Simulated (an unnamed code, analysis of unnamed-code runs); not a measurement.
# SrAl2S4 (Cccm): Sr_Al, q = −1, part 2 of 2

Aim: the structure, spin and electronic states of Sr_Al in SrAl2S4 (Cccm) with charge −1. The model is a cell of 56 host atoms with 1 Al taken out and 1 Sr put in.

unnamed code; plane-wave PAW DFT, PBEsol; relaxation and single points of a defect supercell at fixed charge in a uniform background.

So far: Set-up; Relaxing the atoms, PBEsol.

## 3. Levels and charges at this geometry

Level of this step: plane-wave PAW DFT, PBEsol; single point of a charged defect supercell on the structure relaxed with PBEsol (unnamed code).

This run also reports how far each state near the gap is spread.

Input file qm1.point/input.yaml:

```yaml
crystal:
  checkpoint: "../qm1.relax_smeared.run"
  host: checkpoint
total_charge: -1
basis:
  ecutwfc: 420
  xc_grid: 2
hamiltonian:
  xc: pbesol
kpoints:
  mp_grid: { grid: [1, 1, 1] }
scf:
  occupations: { method: fermi_dirac, width: 0.01 }
  max_iter: 60
output:
  forces: true
  eigenvalues: true
  charged_corrections:
    epsilon: [5.15, 4.65, 4.64]
    static_epsilon: [9.32, 8.46, 7.92]
    defect_position: [0.618609, 0.381391, 0.619814]
  eigenstates: { localisation: true }
  populations: true
  band_densities: [{ bands: [v1, v1] }, { bands: [c1, c1] }]
  write_density: true
  write_potential: true
  volumetric_format: npy
  elf: true
checkpoint:
  read: "../qm1.relax_smeared.run"
  write: "../qm1.point.run"
  compress: false
  write_wavefunctions: false
  write_every: 100000
```

On the command line:

```
$ dft run input.yaml --threads 4 --pin off --max-ram 7536MiB --backend cpu --events-out ev --progress --plain --runs-dir out
```

Numbers of over 12 decimals in the logs are rounded to 6 here.

Output:

```text
[...]
crystal.checkpoint: the structure is that of <dir>, a `relax` run, at its step 10: its result, under pbesol at a charge of -1 e; 56 atoms read, 0 with a starting moment; crystal.structure_sha256 for this input is
[...]
Crystal: 56 atoms, lattice volume = 1277.713 Å³
Basis set: ecut = 420 eV, 24919 PW (Γ), exchange–correlation on 200×162×160 points (8 copies of the dense FFT grid, shifted against one another)
Bands: 220, of which v1, the nominal top of the filled ones, is band 164 counted from 1 (163 counted from 0)
Symmetry: 1 space group operations
[...]
k-points: 1
[...]
SCF iter   1: F=—  HF=-67690.787713 eV  |F-HF|=—  |Δ(HF+E_count)|=         —  Δρ=5.44e-7  dr2=1.01e-8  ethr=9.78e-12  ⟨swp⟩=6.0  Hψ=542  notcnv=0
[...]
SCF iter   2: F=-67690.787713 eV  HF=-67690.787713 eV  |F-HF|=1.67e-8  |Δ(HF+E_count)|=   1.53e-8  Δρ=3.82e-7  dr2=5.49e-9  ethr=3.09e-12  ⟨swp⟩=7.0  Hψ=1131  notcnv=0
SCF 1 converged in 2 iterations: F = -67690.787713 eV  dr2 = 5.49e-9
[...]
SCF converged after 2 iterations
Free energy (F): -67690.787713 eV
[...]
Internal energy: -67690.787713 eV  (E = F + TS)
E sigma→0 (E₀):  -67690.787713 eV
Fermi energy:    6.672917 eV
[...]
--- Forces (eV/Å), atoms counted from 1 ---
  atom   1  Sr    -0.00111697     0.00192118     0.00029130
  atom   2  Sr    -0.00358758     0.00360674    -0.00509175
  [... 1 atom left out ...]
  atom   4  Sr     0.00169830    -0.00202763     0.00174763
  [... 3 atoms left out ...]
  atom   8  Sr     0.00145054    -0.00150447    -0.00276532
  [... 3 atoms left out ...]
  atom  12  Sr    -0.00564310    -0.00838365    -0.00130936
  [... 1 atom left out ...]
  atom  14  Al     0.00645631    -0.00153381     0.00003089
  atom  15  Al     0.00479209    -0.00111212    -0.00037897
  [... 10 atoms left out ...]
  atom  26  S      0.00312822    -0.00099184     0.00043921
  [... 1 atom left out ...]
  atom  28  S     -0.00051646     0.00348031    -0.00026257
  [... 2 atoms left out ...]
  atom  31  S      0.00374389     0.00868517     0.00020045
  [... 16 atoms left out ...]
  atom  48  S      0.00045011     0.00265881     0.00173807
  [... 5 atoms left out ...]
  atom  54  S      0.00088669     0.00362394    -0.00062978
  [... 2 atoms left out ...]
  max |Σ_I F_I| component: 2.67e-5 eV/Å
[...]
F Makov-Payne    = n/a  (the rows are of the electrons' constant alone; dft place-levels tells what screens the charge)
[...]
--- Band table (eV) ---
[...]
--- Löwdin populations: 56 sites ---
  site symbol       q [e]
     0     Sr      8.3108
     1     Sr      8.3229
  [... 1 atom left out ...]
     3     Sr      8.3326
  [... 3 atoms left out ...]
     7     Sr      8.3325
  [... 3 atoms left out ...]
    11     Sr      8.3284
  [... 1 atom left out ...]
    13     Al      2.5781
    14     Al      2.5403
  [... 10 atoms left out ...]
    25      S      6.6566
  [... 1 atom left out ...]
    27      S      6.8296
  [... 2 atoms left out ...]
    30      S      6.9068
  [... 16 atoms left out ...]
    47      S      6.8481
  [... 5 atoms left out ...]
    53      S      6.8481
  [... 2 atoms left out ...]
  spilling = 0.013050 (of n_electrons = 328.000000)
--- Band densities, each state counted as filled ---
  window                                       electrons  max residual (eV)  cut levels
  bands: [v1, v1]                               2.000000             1.8e-9           0
  bands: [c1, c1]                               2.000000             8.3e-5           0
```

Elapsed: 6.5 s, on 4 threads of Arm Neoverse V1, shared host; peak memory 1.3 GiB; 24 s of CPU time.

States next to the filling edge at the first k-point, on the run's own zero (eigenstates.tsv). The participation number counts the atoms that a state is spread over, of 56; bands count from 0.

```
spin  band  energy (eV)  occupation  participation  largest share on  share
both   158        4.473        2.00           27.0               S33   0.06
both   159        4.526        2.00           23.3               S31   0.09
both   160        4.548        2.00           15.2               S28   0.14
both   161        4.796        2.00           12.2               S28   0.21
both   162        4.820        2.00            7.4               S48   0.24
both   163        5.057        2.00            5.8               S31   0.37
both   164        8.289        0.00           38.1               Sr2   0.06
both   165        8.373        0.00           41.4               Sr6   0.05
both   166        8.561        0.00           37.0              Al13   0.07
both   167        8.694        0.00           28.0              Al24   0.06
both   168        8.842        0.00           48.5              Al14   0.05
```

Under PBEsol at the zone centre alone, the highest filled state is spread over 6 of 56 atoms, and the lowest empty one, 3.23 eV above it, is spread over 38 of 56 atoms.

Valence electrons by atom (Löwdin), nearest atoms first, with the excess over far atoms of the same element, which can also hold differences between inequivalent host sites (the log counts sites from 0):

```
atom  distance from the centre (Å)  electrons  excess
Sr12                          0.63      8.328   0.018
 S28                          2.33      6.830   0.261
 S48                          2.69      6.848   0.280
 S54                          2.69      6.848   0.280
 S31                          2.85      6.907   0.338
Al15                          3.02      2.540   0.077
Al14                          3.08      2.578   0.115
 Sr4                          3.64      8.333   0.022
```

Smooth density of the highest filled band in the ab plane at fractional z = 0.620, through the centre, with atoms of Sr and Al and S within 0.45 Å of it.

Values in units of 1e-2 Å⁻³, 13 rows by 16 columns, each cell a mean:
```
0.0 0.1 0.1 0.0 0.0 0.0 0.0 0.0 0.0 0.0 0.1 0.0 0.0 0.0 0.0 0.0
0.1 0.0 0.0 0.0 0.0 0.0 0.0 0.0 0.0 0.0 0.0 0.0 0.0 0.0 0.0 0.0
0.0 0.0 0.0 0.0 0.0 0.0 0.0 0.0 0.0 0.0 0.0 0.0 0.1 0.0 0.0 0.0
0.0 0.0 0.0 0.0 0.1 0.1 0.0 0.1 0.2 0.0 0.0 0.0 0.1 0.2 0.0 0.0
0.0 0.0 0.0 0.0 0.0 0.1 0.0 0.1 0.9 1.0 0.1 0.0 0.1 0.1 0.0 0.0
0.0 0.0 0.0 0.0 0.0 0.0 0.0 0.0 0.4 2.2 0.7 0.1 0.0 0.1 0.0 0.0
0.0 0.1 0.1 0.0 0.0 0.0 0.0 0.0 0.5 0.7 0.5 0.1 0.0 0.0 0.0 0.0
0.0 0.0 0.0 0.0 0.0 0.0 0.0 0.1 0.7 1.4 0.1 0.1 0.0 0.0 0.0 0.0
0.0 0.0 0.0 0.0 0.0 0.0 0.0 0.0 0.2 0.5 0.1 0.1 0.0 0.0 0.0 0.0
0.0 0.0 0.0 0.0 0.0 0.0 0.0 0.0 0.0 0.0 0.1 0.3 0.1 0.2 0.0 0.0
0.2 0.1 0.0 0.0 0.0 0.0 0.0 0.0 0.0 0.0 0.0 0.1 0.2 2.0 0.5 0.0
0.5 1.3 0.1 0.0 0.0 0.0 0.0 0.0 0.1 0.1 0.0 0.0 0.0 1.0 1.0 0.1
0.1 1.2 0.3 0.1 0.0 0.0 0.0 0.0 0.0 0.2 0.1 0.0 0.0 0.0 0.1 0.0
```
Columns run along a (14.7 Å), rows up along b (12.0 Å). Atoms in or near the plane, at fractional coordinates: Sr at (0.37, 0.88), Sr at (0.87, 0.38), Al at (0.12, 0.88), Sr at (0.58, 0.42), Al at (0.13, 0.37), Al at (0.62, 0.87), S at (0.33, 0.67), S at (0.83, 0.17), S at (0.83, 0.66), S at (0.09, 0.08), S at (0.09, 0.58), S at (0.58, 0.09).

Smooth density of the lowest empty band in the ab plane at fractional z = 0.620, through the centre, with atoms of Sr and Al and S within 0.45 Å of it.

Values in units of 1e-3 Å⁻³, 13 rows by 16 columns, each cell a mean:
```
0.2 0.2 2.0 2.8 3.3 2.1 0.8 0.8 0.4 1.2 0.8 1.0 2.2 2.8 2.3 1.0
0.3 0.3 1.8 5.5 5.6 7.1 2.7 3.7 2.7 1.5 0.3 0.2 1.4 2.9 3.0 1.8
0.5 2.0 4.7 2.2 3.9 0.9 5.8 2.8 1.6 2.7 1.0 0.1 0.6 2.4 3.3 2.5
1.5 0.7 5.1 6.4 2.9 0.5 3.7 6.5 1.6 0.7 1.2 0.4 0.3 1.9 2.6 3.1
2.2 1.0 0.9 2.8 2.9 0.7 2.1 6.1 5.5 1.4 0.4 0.7 0.2 0.5 0.7 1.3
0.2 0.5 0.6 0.3 0.5 3.1 2.4 2.6 5.5 1.3 0.6 0.9 0.3 0.2 0.2 0.0
0.3 1.3 0.7 1.5 2.2 4.8 7.7 6.3 3.0 1.7 2.7 2.8 2.1 0.3 0.1 0.0
1.0 0.7 0.7 0.5 2.1 4.4 7.0 9.5 5.9 5.3 7.5 4.1 5.0 2.8 1.0 1.0
3.1 3.3 0.6 0.1 0.9 3.0 4.9 5.0 1.9 8.6 3.7 2.0 2.1 0.9 1.9 3.8
2.0 2.8 2.3 0.4 0.3 1.8 3.3 3.8 1.5 1.2 4.0 1.1 0.6 0.1 0.4 1.0
0.3 0.5 0.8 0.6 0.2 0.7 1.4 2.2 1.9 0.3 1.2 1.5 0.6 0.1 0.3 0.3
1.4 2.0 0.2 0.1 0.1 0.5 0.1 0.3 0.4 0.3 0.1 0.2 0.2 0.8 0.2 0.3
0.5 1.3 0.2 0.2 0.2 0.3 0.1 0.0 0.2 1.1 0.6 1.1 1.4 1.9 1.0 0.1
```
Columns run along a (14.7 Å), rows up along b (12.0 Å). Atoms in or near the plane, at fractional coordinates: Sr at (0.37, 0.88), Sr at (0.87, 0.38), Al at (0.12, 0.88), Sr at (0.58, 0.42), Al at (0.13, 0.37), Al at (0.62, 0.87), S at (0.33, 0.67), S at (0.83, 0.17), S at (0.83, 0.66), S at (0.09, 0.08), S at (0.09, 0.58), S at (0.58, 0.09).

ELF in the ab plane at fractional z = 0.620, through the centre, with atoms of Sr and Al and S within 0.45 Å of it. It is the smooth field of the valence electrons, not physical close to the nuclei.

Values, 13 rows by 16 columns, each cell a mean:
```
0.17 0.42 0.77 0.54 0.30 0.76 0.41 0.06 0.19 0.37 0.75 0.57 0.10 0.02 0.04 0.05
0.18 0.10 0.14 0.28 0.15 0.68 0.59 0.34 0.21 0.19 0.10 0.28 0.07 0.01 0.00 0.03
0.05 0.14 0.22 0.76 0.63 0.37 0.70 0.54 0.07 0.16 0.17 0.75 0.60 0.24 0.02 0.02
0.47 0.24 0.12 0.67 0.72 0.74 0.30 0.12 0.42 0.38 0.15 0.65 0.78 0.76 0.27 0.20
0.79 0.86 0.51 0.26 0.73 0.69 0.73 0.15 0.69 0.85 0.57 0.26 0.73 0.73 0.69 0.18
0.50 0.75 0.80 0.44 0.32 0.79 0.68 0.14 0.29 0.73 0.85 0.41 0.29 0.75 0.72 0.13
0.17 0.68 0.85 0.70 0.12 0.18 0.22 0.32 0.78 0.51 0.59 0.48 0.24 0.41 0.20 0.05
0.19 0.15 0.45 0.45 0.09 0.01 0.01 0.11 0.69 0.57 0.39 0.12 0.38 0.68 0.59 0.09
0.10 0.18 0.06 0.43 0.24 0.04 0.00 0.01 0.19 0.65 0.46 0.31 0.33 0.58 0.66 0.42
0.10 0.09 0.19 0.79 0.81 0.55 0.08 0.17 0.26 0.09 0.10 0.68 0.84 0.53 0.42 0.29
0.73 0.63 0.19 0.47 0.78 0.78 0.48 0.27 0.81 0.72 0.24 0.53 0.69 0.67 0.49 0.16
0.71 0.75 0.76 0.24 0.63 0.87 0.75 0.15 0.71 0.78 0.78 0.25 0.62 0.84 0.77 0.17
0.40 0.76 0.77 0.58 0.11 0.37 0.42 0.08 0.30 0.77 0.81 0.61 0.12 0.49 0.51 0.11
```
Columns run along a (14.7 Å), rows up along b (12.0 Å). Atoms in or near the plane, at fractional coordinates: Sr at (0.37, 0.88), Sr at (0.87, 0.38), Al at (0.12, 0.88), Sr at (0.58, 0.42), Al at (0.13, 0.37), Al at (0.62, 0.87), S at (0.33, 0.67), S at (0.83, 0.17), S at (0.83, 0.66), S at (0.09, 0.08), S at (0.09, 0.58), S at (0.58, 0.09).

From the caveats of place-levels on the PBEsol run of this state at the zone centre alone, each cut to its opening words:

- charge −1: it parts from the run at its places by a charge that spreads by about 3.4 Å along one vector (1.6 Å or more is wide), by its potential at epsilon [5.15, 4.65, [...]
- charge −1: its only k-point is the zone centre, where a defect's energies can be off by tenths of an eV or more
- charge −1: its displacements don't fall off away from the defect: farther atoms stand 0.035 Å off the host's places

## 4. What came out

```json
{
 "charge": "−1",
 "total moment": "none, the run has no spin polarisation",
 "energy gained in the first finished relaxation of this state as set up": "5.63 eV, from the randomly displaced start",
 "largest displacement from the ideal sites": "0.65 Å",
 "neighbours of Sr12": "S 2.63, S 2.74, S 2.74, S 2.91, S 3.04, Al 3.08 Å",
 "move of Sr12 off its site": "0.63 Å",
 "highest filled state at the first k-point": "spread over 6 of 56 atoms",
 "lowest empty state at the first k-point": "3.23 eV above it, spread over 38 of 56 atoms"
}
```

What this shows: At charge −1 the cell relaxes by 5.63 eV from its start (a figure that depends in part on that start) in its first finished relaxation; after the last one (PBEsol) atoms stand up to 0.65 Å from the ideal sites; at the first k-point the highest filled state is spread over 6 of 56 atoms and the lowest empty one lies 3.23 eV above it. place-levels (PBEsol) holds charge −1 at 0 μB, and puts (0/−1) at 0.73 eV above the valence top, with a gap of 3.80 eV. The energy fell by 5.631 eV from the randomly displaced start; against the sites as typed, S31 ends farthest off, by 0.65 Å, once the mean shift is taken out. Sr12 ends 0.63 Å from where it was put, so the defect's name tells the start alone. Against a neutral run at the same places, place-levels reads the difference in charge as wide (3.38 Å where it is widest against the cell, wide from 1.60 Å); the carrier so read can be that of either run. Limits: sampling at the zone centre alone can move energies of charged and open-shell states by tenths of an eV or more in cells of this size; PBEsol makes the gap too small and tends to spread out bound carriers.

[Logs are printed without paths, hosts, clocks, repeated set-up lines and the standing remarks that a program may print on its own settings, such as how far it seeks lower states.]

[Hosts, paths, dates, database ids (printed as entryN), source tags and the programs' standing remarks are cut or masked in the printed files.]

[A defect's name tells the site on which it was built; relaxed atoms can leave that site.]

[For some hosts the program warned that the k-mesh of the response run may be too coarse for force constants and the static dielectric constant; such warnings are not shown here.]
